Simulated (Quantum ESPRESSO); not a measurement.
**GaN (6H polytype, cell built by hand): band edges, effective masses and transport**

Aim: where do the bands of GaN (6H polytype, cell built by hand) have their extrema, how heavy are electrons and holes, and what Seebeck coefficient follows?

Calculated with Quantum ESPRESSO 7.5; DFT PBEsol, scalar-relativistic, plane waves, GBRV ultrasoft pseudopotentials.

Experimental background.

For GaN, wurtzite (bulk w-GaN, literature), “Vacancy defect in bulk and at (10overline10) surface of GaN: A combined first-principles theoretical and experimental analysis” (2017, arxiv:1710.05670) quotes earlier work: lattice constant a (a, Expt. column of Table I) 3.189 Å.

“Momentum selectivity and anisotropy effects in the nitrogen K-edge resonant inelastic X-ray scattering from GaN” (2004, arxiv:cond-mat/0412304) quotes from earlier work for GaN, wurtzite (quoted literature value, sample not specified): band gap (experimental optical band gap (direct, Gamma)) 3.4 eV [Rounded literature optical gap quoted in passing for comparison with the calculation …].

For GaN, wurtzite (literature value used as model input), “Temperature dependent photon emission spectra of free excitons in phonon field of GaN” (2005, arxiv:cond-mat/0501724) quotes earlier work: effective mass (electron effective mass, quoted measured value) 0.2 m0 [literature value quoted in passing as well measured; method, direction and temperature …].

## (1) The structure

It takes space group P6_3mc (No. 186, hexagonal). The conventional cell has a = 3.189 Å, b = 3.189 Å, c = 15.623 Å, α = 90.00°, β = 90.00°, γ = 120.00°. Nearest to Ga lie 4 N at 1.95 Å. Nearest to N lie 4 Ga at 1.95 Å. Nearest to N lie 4 Ga at 1.95 Å. Farther neighbours and most contacts between anions are not listed.

Coordinates:

```cif
data_structure
_symmetry_space_group_name_H-M 'P6_3mc'
_symmetry_Int_Tables_number 186
_cell_length_a 3.1890
_cell_length_b 3.1890
_cell_length_c 15.6228
_cell_angle_alpha 90.000
_cell_angle_beta 90.000
_cell_angle_gamma 120.000
_cell_volume 137.59
loop_
_atom_site_label
_atom_site_type_symbol
_atom_site_symmetry_multiplicity
_atom_site_Wyckoff_symbol
_atom_site_fract_x
_atom_site_fract_y
_atom_site_fract_z
_atom_site_occupancy
Ga1 Ga 2 a 0.00000 0.00000 0.00000 1
Ga2 Ga 2 b 0.33333 0.66667 0.16667 1
Ga3 Ga 2 b 0.66667 0.33333 0.33333 1
N1 N 2 a 0.00000 0.00000 0.12500 1
N2 N 2 b 0.33333 0.66667 0.29167 1
N3 N 2 b 0.66667 0.33333 0.45833 1
```

## (2) A first look on a coarse mesh

A cheap first run: it tells metal from semiconductor and sets the mesh and the occupations of what follows.

File probe.in:

```
&CONTROL
  calculation = 'scf'
  prefix      = 'x'
  outdir      = './tmp'
  pseudo_dir  = './pseudo'
  tprnfor     = .true.
  tstress     = .true.
  verbosity   = 'high'
/
&SYSTEM
  ibrav       = 0
  nat         = 12
  ntyp        = 2
  ecutwfc     = 45.0
  ecutrho     = 270.0
  occupations = 'smearing'
  smearing    = 'gaussian'
  degauss     = 0.01
/
&ELECTRONS
  conv_thr         = 1.0d-07
  mixing_beta      = 0.7
  electron_maxstep = 100
/
ATOMIC_SPECIES
 Ga     69.7230  Ga.upf
 N      14.0070  N.upf
CELL_PARAMETERS angstrom
     3.189000000    0.000000000    0.000000000
    -1.594500000    2.761755000    0.000000000
     0.000000000    0.000000000   15.622846000
ATOMIC_POSITIONS crystal
 Ga     0.000000000   0.000000000   0.000000000
 Ga     0.333333000   0.666667000   0.166667000
 Ga     0.666667000   0.333333000   0.333333000
 Ga     0.000000000   0.000000000   0.500000000
 Ga     0.666667000   0.333333000   0.666667000
 Ga     0.333333000   0.666667000   0.833333000
 N      0.000000000   0.000000000   0.125000000
 N      0.333333000   0.666667000   0.291667000
 N      0.666667000   0.333333000   0.458333000
 N      0.000000000   0.000000000   0.625000000
 N      0.666667000   0.333333000   0.791667000
 N      0.333333000   0.666667000   0.958333000
K_POINTS automatic
 6 6 2 0 0 0
```

Started as:

```sh
$ OMP_NUM_THREADS=1 mpirun -n 4 pw.x -nk 4 -in probe.in > probe.out
```

The program printed:

```text
Program PWSCF v.7.5

     This program is part of the open-source Quantum ESPRESSO suite
     for quantum simulation of materials; please cite
         "P. Giannozzi et al., J. Phys.:Condens. Matter 21 395502 (2009);
         "P. Giannozzi et al., J. Phys.:Condens. Matter 29 465901 (2017);
         "P. Giannozzi et al., J. Chem. Phys. 152 154105 (2020);
     in publications or presentations arising from this work. More details at

     Message from routine setup:
     using ibrav=0 with symmetry is DISCOURAGED, use correct ibrav instead

     G-vector sticks info
     --------------------
     sticks:   dense  smooth     PW     G-vecs:    dense   smooth      PW
     Sum         673     451    139                69707    37837    6351

     Using Slab Decomposition

     bravais-lattice index     =            0
     lattice parameter (alat)  =       6.0263  a.u.
     unit-cell volume          =     928.5310 (a.u.)^3
     number of atoms/cell      =           12
     number of atomic types    =            2
     number of electrons       =       144.00
     number of Kohn-Sham states=           86
     kinetic-energy cutoff     =      45.0000  Ry
     charge density cutoff     =     270.0000  Ry
     scf convergence threshold =      1.0E-07
     mixing beta               =       0.7000
     number of iterations used =            8  plain     mixing
     Exchange-correlation= SLA  PW   PSX  PSC
                           (   1   4  10   8   0   0   0)

     celldm(1)=   6.026337  celldm(2)=   0.000000  celldm(3)=   0.000000
     celldm(4)=   0.000000  celldm(5)=   0.000000  celldm(6)=   0.000000

     crystal axes: (cart. coord. in units of alat)
               a(1) = (   1.000000   0.000000   0.000000 )
               a(2) = (  -0.500000   0.866025   0.000000 )
               a(3) = (   0.000000   0.000000   4.898980 )

     reciprocal axes: (cart. coord. in units 2 pi/alat)
               b(1) = (  1.000000  0.577350 -0.000000 )
               b(2) = (  0.000000  1.154701  0.000000 )
               b(3) = (  0.000000 -0.000000  0.204124 )

     PseudoPot. # 1 for Ga read from file:
     ./pseudo/Ga.upf
     Pseudo is Ultrasoft + core correction, Zval = 19.0
     Using radial grid of  871 points,  6 beta functions with:
                l(1) =   0
                l(2) =   0
                l(3) =   1
                l(4) =   1
                l(5) =   2
                l(6) =   2
     Q(r) pseudized with  8 coefficients,  rinner =    1.250   1.250   1.250
                                                       1.250   1.250

     PseudoPot. # 2 for N  read from file:
     ./pseudo/N.upf
     Pseudo is Ultrasoft + core correction, Zval =  5.0
     Using radial grid of  729 points,  4 beta functions with:
                l(1) =   0
                l(2) =   0
                l(3) =   1
                l(4) =   1
     Q(r) pseudized with  8 coefficients,  rinner =    0.900   0.900   0.900

     atomic species   valence    mass     pseudopotential
     Ga               19.00    69.72300     Ga( 1.00)
     N                 5.00    14.00700     N ( 1.00)

     12 Sym. Ops. (no inversion) found ( 6 have fractional translation)

                                    s                        frac. trans.

      isym =  1     identity

 cryst.   s( 1) = (     1          0          0      )
                  (     0          1          0      )
                  (     0          0          1      )

 cart.    s( 1) = (  1.0000000  0.0000000  0.0000000 )
                  (  0.0000000  1.0000000  0.0000000 )
                  (  0.0000000  0.0000000  1.0000000 )

      isym =  2     180 deg rotation - cart. axis [0,0,1]

 cryst.   s( 2) = (    -1          0          0      )    f =(  0.0000000 )
                  (     0         -1          0      )       (  0.0000000 )
                  (     0          0          1      )       ( -0.5000000 )

 cart.    s( 2) = ( -1.0000000  0.0000000  0.0000000 )    f =(  0.0000000 )
                  (  0.0000000 -1.0000000  0.0000000 )       (  0.0000000 )
                  (  0.0000000  0.0000000  1.0000000 )       ( -2.4494898 )

      isym =  3      60 deg rotation - cryst. axis [0,0,1]

 cryst.   s( 3) = (     1          1          0      )    f =(  0.0000000 )
                  (    -1          0          0      )       (  0.0000000 )
                  (     0          0          1      )       ( -0.5000000 )

 cart.    s( 3) = (  0.5000000 -0.8660254  0.0000000 )    f =(  0.0000000 )
                  (  0.8660254  0.5000000  0.0000000 )       (  0.0000000 )
                  (  0.0000000  0.0000000  1.0000000 )       ( -2.4494898 )

      isym =  4      60 deg rotation - cryst. axis [0,0,-1]

 cryst.   s( 4) = (     0         -1          0      )    f =(  0.0000000 )
                  (     1          1          0      )       (  0.0000000 )
                  (     0          0          1      )       ( -0.5000000 )

 cart.    s( 4) = (  0.5000000  0.8660254  0.0000000 )    f =(  0.0000000 )
                  ( -0.8660254  0.5000000  0.0000000 )       (  0.0000000 )
                  (  0.0000000  0.0000000  1.0000000 )       ( -2.4494898 )

      isym =  5     120 deg rotation - cryst. axis [0,0,1]

 cryst.   s( 5) = (     0          1          0      )
                  (    -1         -1          0      )
                  (     0          0          1      )

 cart.    s( 5) = ( -0.5000000 -0.8660254  0.0000000 )
                  (  0.8660254 -0.5000000  0.0000000 )
                  (  0.0000000  0.0000000  1.0000000 )

      isym =  6     120 deg rotation - cryst. axis [0,0,-1]

 cryst.   s( 6) = (    -1         -1          0      )
                  (     1          0          0      )
                  (     0          0          1      )

 cart.    s( 6) = ( -0.5000000  0.8660254  0.0000000 )
                  ( -0.8660254 -0.5000000  0.0000000 )
                  (  0.0000000  0.0000000  1.0000000 )

      isym =  7     inv. 180 deg rotation - cart. axis [0,1,0]

 cryst.   s( 7) = (     1          0          0      )    f =(  0.0000000 )
                  (    -1         -1          0      )       (  0.0000000 )
                  (     0          0          1      )       ( -0.5000000 )

 cart.    s( 7) = (  1.0000000  0.0000000  0.0000000 )    f =(  0.0000000 )
                  (  0.0000000 -1.0000000  0.0000000 )       (  0.0000000 )
                  (  0.0000000  0.0000000  1.0000000 )       ( -2.4494898 )

      isym =  8     inv. 180 deg rotation - cart. axis [1,0,0]

 cryst.   s( 8) = (    -1          0          0      )
[...]
k = 0.0000-0.5774 0.0000 (  4746 PWs)   bands (ev):

[...]
17.7242  18.4105  18.9769  19.4704  19.7673  20.5264

     occupation numbers
[...]
0.0000   0.0000   0.0000   0.0000   0.0000   0.0000

          k = 0.0000-0.5774-0.1021 (  4708 PWs)   bands (ev):

[...]
17.9433  17.9433  19.2338  19.2338  20.0664  20.0664

     occupation numbers
[...]
0.0000   0.0000   0.0000   0.0000   0.0000   0.0000

          k = 0.1667 0.2887 0.0000 (  4723 PWs)   bands (ev):

[...]
occupation numbers
[...]
k = 0.1667 0.2887-0.1021 (  4744 PWs)   bands (ev):

[...]
occupation numbers
[...]
k = 0.1667 0.4811 0.0000 (  4711 PWs)   bands (ev):

[...]
occupation numbers
[...]
k = 0.1667 0.4811-0.1021 (  4712 PWs)   bands (ev):

[...]
occupation numbers
[...]
0.0000   0.0000   0.0000   0.0000   0.0000   0.0000

          k = 0.3333 0.5774 0.0000 (  4716 PWs)   bands (ev):

[...]
18.1096  18.4251  18.4987  18.4987  19.8331  19.8331

     occupation numbers
[...]
0.0000   0.0000   0.0000   0.0000   0.0000   0.0000

          k = 0.3333 0.5774-0.1021 (  4740 PWs)   bands (ev):

[...]
18.3188  18.3188  18.3972  18.3972  19.8478  19.8478

     occupation numbers
[...]
1.0000   1.0000   1.0000   1.0000   1.0000   1.0000   1.0000   1.0000
     1.0000   1.0000   1.0000   1.0000   1.0000   1.0000   1.0000   1.0000
     1.0000   1.0000   1.0000   1.0000   1.0000   1.0000   1.0000   1.0000
     1.0000   1.0000   1.0000   1.0000   1.0000   1.0000   1.0000   1.0000
     1.0000   1.0000   1.0000   1.0000   1.0000   1.0000   1.0000   1.0000
     1.0000   1.0000   1.0000   1.0000   1.0000   1.0000   1.0000   1.0000
     1.0000   1.0000   1.0000   1.0000   1.0000   1.0000   1.0000   1.0000
     0.0000   0.0000   0.0000   0.0000   0.0000   0.0000   0.0000   0.0000
     0.0000   0.0000   0.0000   0.0000   0.0000   0.0000

     the Fermi energy is    11.4423 ev

!    total energy              =   -2611.01459163 Ry
     estimated scf accuracy    <       0.00000004 Ry
     smearing contrib. (-TS)   =      -0.00000000 Ry
     internal energy E=F+TS    =   -2611.01459163 Ry

     The total energy is F=E-TS. E is the sum of the following terms:
     one-electron contribution =   -2024.99567908 Ry
     hartree contribution      =    1087.60529760 Ry
     xc contribution           =    -320.77664169 Ry
     ewald contribution        =   -1352.84756846 Ry

     convergence has been achieved in  11 iterations

     Forces acting on atoms (cartesian axes, Ry/au):

     atom    1 type  1   force =     0.00000000   -0.00000000    0.00053827
     atom    2 type  1   force =     0.00000000    0.00000000   -0.00208377
     atom    3 type  1   force =    -0.00000000   -0.00000000   -0.00152516
     atom    4 type  1   force =     0.00000000    0.00000000    0.00053827
     atom    5 type  1   force =     0.00000000    0.00000000   -0.00208377
     atom    6 type  1   force =    -0.00000000   -0.00000000   -0.00152516
     atom    7 type  2   force =    -0.00000000    0.00000000    0.00152783
     atom    8 type  2   force =     0.00000000   -0.00000000    0.00113869
     atom    9 type  2   force =    -0.00000000   -0.00000000    0.00040414
     atom   10 type  2   force =     0.00000000    0.00000000    0.00152783
     atom   11 type  2   force =     0.00000000    0.00000000    0.00113869
     atom   12 type  2   force =     0.00000000    0.00000000    0.00040414
     The non-local contrib.  to forces
     atom    1 type  1   force =     0.00000000   -0.00000000   -0.01200103
     atom    2 type  1   force =     0.00000000   -0.00000000   -0.00241643
     atom    3 type  1   force =     0.00000000    0.00000000    0.01011302
     atom    4 type  1   force =     0.00000000    0.00000000   -0.01200103
[...]
The ionic contribution  to forces
[...]
The local contribution  to forces
[...]
The core correction contribution to forces
[...]
The Hubbard contrib.    to forces
[...]
The SCF correction term to forces
[...]
atom    5 type  1   force =     0.00000001   -0.00000000    0.00047404
     atom    6 type  1   force =    -0.00000001    0.00000001   -0.00064166
     atom    7 type  2   force =     0.00000000   -0.00000000    0.00017826
     atom    8 type  2   force =    -0.00000000    0.00000000   -0.00009583
     atom    9 type  2   force =     0.00000000   -0.00000000   -0.00008674
     atom   10 type  2   force =    -0.00000000    0.00000000    0.00017826
     atom   11 type  2   force =     0.00000000   -0.00000000   -0.00009583
     atom   12 type  2   force =    -0.00000000    0.00000000   -0.00008674

     Total force =     0.004637     Total SCF correction =     0.001176
     SCF correction compared to forces is large: reduce conv_thr to get better values

     Computing stress (Cartesian axis) and pressure

          total   stress  (Ry/bohr**3)                   (kbar)     P=      -18.74
  -0.00012637  -0.00000000  -0.00000000          -18.59       -0.00       -0.00
  -0.00000000  -0.00012637  -0.00000000           -0.00      -18.59       -0.00
   0.00000000   0.00000000  -0.00012954            0.00        0.00      -19.06

     kinetic stress (kbar)  21360.43      0.00     -0.00
                                0.00  21360.43      0.00
                                0.00      0.00  21354.90

     local   stress (kbar)  -2449.05      0.00      0.00
                                0.00  -2449.05      0.00
                                0.00      0.00  -3555.80

     nonloc. stress (kbar)   9830.86      0.00      0.00
                                0.00   9830.86      0.00
                                0.00      0.00   9829.85

     hartree stress (kbar)  57271.36      0.00     -0.00
                                0.00  57271.36     -0.00
                               -0.00     -0.00  57764.14

     exc-cor stress (kbar)  -6632.55      0.00     -0.00
                                0.00  -6632.55      0.00
                               -0.00      0.00  -6632.36

     corecor stress (kbar)  -7750.18      0.00      0.00
                                0.00  -7750.18      0.00
                                0.00      0.00  -7750.09

     ewald   stress (kbar) -71649.45     -0.00     -0.00
                               -0.00 -71649.45     -0.00
                               -0.00     -0.00 -71029.69

     hubbard stress (kbar)      0.00      0.00      0.00
                                0.00      0.00      0.00
                                0.00      0.00      0.00

     DFT-D   stress (kbar)      0.00      0.00      0.00
[...]
XDM     stress (kbar)      0.00      0.00      0.00
[...]
dft-nl  stress (kbar)      0.00      0.00      0.00
                                0.00      0.00      0.00
                                0.00      0.00      0.00

     TS-vdW  stress (kbar)      0.00      0.00      0.00
                                0.00      0.00      0.00
                                0.00      0.00      0.00

     MDB     stress (kbar)      0.00      0.00      0.00
                                0.00      0.00      0.00
                                0.00      0.00      0.00

     3D-RISM stress (kbar)      0.00      0.00      0.00
                                0.00      0.00      0.00
                                0.00      0.00      0.00

     Writing all to output data dir ./tmp/x.save/ :
     XML data file, charge density, pseudopotentials, collected wavefunctions

   JOB DONE.
```

Elapsed: 48 s, on 4 MPI ranks of Arm Neoverse V1, shared host; peak memory 0.18 GiB; 3.2 min of CPU time.

A gap read on the k-mesh alone can miss the band edges.

Numbers from this step:

```
free energy                  : -35524.6633 eV
energy per atom              : -2960.3886 eV
volume per atom              : 11.47 Å³
pressure                     : -1.875 GPa
gap on the ground-state mesh : 1.718 eV
```

Force by atom:

| atom | x (eV/Å) | y (eV/Å) | z (eV/Å) | size |
| --- | --- | --- | --- | --- |
| Ga1 | 0.0000 | 0.0000 | 0.0138 | 0.0138 |
| Ga2 | 0.0000 | 0.0000 | -0.0536 | 0.0536 |
| Ga3 | 0.0000 | 0.0000 | -0.0392 | 0.0392 |
| Ga4 | 0.0000 | 0.0000 | 0.0138 | 0.0138 |
| Ga5 | 0.0000 | 0.0000 | -0.0536 | 0.0536 |
| Ga6 | 0.0000 | 0.0000 | -0.0392 | 0.0392 |
| N7 | 0.0000 | 0.0000 | 0.0393 | 0.0393 |
| N8 | 0.0000 | 0.0000 | 0.0293 | 0.0293 |
| N9 | 0.0000 | 0.0000 | 0.0104 | 0.0104 |
| N10 | 0.0000 | 0.0000 | 0.0393 | 0.0393 |
| N11 | 0.0000 | 0.0000 | 0.0293 | 0.0293 |
| N12 | 0.0000 | 0.0000 | 0.0104 | 0.0104 |

The cell starts stretched (-1.9 GPa), and the mesh shows a gap of 1.72 eV.

[end of part 1 of 7]

[Launcher and loader lines and one remark on files are left out of these logs.]

[Logs are printed without paths, hosts, clocks, repeated set-up lines and the standing remarks that a program may print on its own settings, such as how far it seeks lower states.]

[Hosts, paths, dates, database ids (printed as entryN), source tags and the programs' standing remarks are cut or masked in the printed files.]
